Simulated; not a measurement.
Entries from a set of simulations; values are calculated unless marked as measured.

## YRh (Pm-3m): the cell at rest

It takes space group Pm-3m (No. 221, cubic). Conventional cell: a = 3.383 Å, b = 3.383 Å, c = 3.383 Å, α = 90.00°, β = 90.00°, γ = 90.00°. Y has 8 Rh at 2.93 Å nearest. Nearest to Rh lie 8 Y at 2.93 Å. Farther neighbours are not listed.

```xyz
2
Lattice="3.3835 0.0000 0.0000 0.0000 3.3835 0.0000 0.0000 0.0000 3.3835" Properties=species:S:1:pos:R:3 pbc="T T T"
Y     1.6917    1.6917    1.6917
Rh    0.0000    0.0000    0.0000
```

```
method                                       : DFT PBEsol, scalar-relativistic, plane waves, PAW; PAW set soft_1
program                                      : unnamed code
settings of one run                          : cutoff 420 eV, 12×12×12 k-mesh, Methfessel-Paxton occupations, smearing width 0.2 eV, PAW set soft 1
cost                                         : 3 runs, 12 s in all on 4 threads of Arm Neoverse N1, shared host (the runs of this entry)
notes                                        : The PAW files were made for PBE and serve the other functionals too.
space group after relaxation (within 0.01 Å) : Pm-3m
lattice constant a                           : 3.383 Å
lattice constant b                           : 3.383 Å
lattice constant c                           : 3.383 Å
volume per atom                              : 19.4 Å³
```

The forces vanish by symmetry and the pressure is 0.001 GPa, within the tolerances set. The cell now holds 19.37 Å³/atom. The relaxation keeps the symmetry of its start, so it says nothing on stability against lower symmetry.

[Logs are printed without paths, hosts, clocks, repeated set-up lines and the standing remarks that a program may print on its own settings, such as how far it seeks lower states.]

[Hosts, paths, dates, database ids (printed as entryN), source tags and the programs' standing remarks are cut or masked in the printed files.]
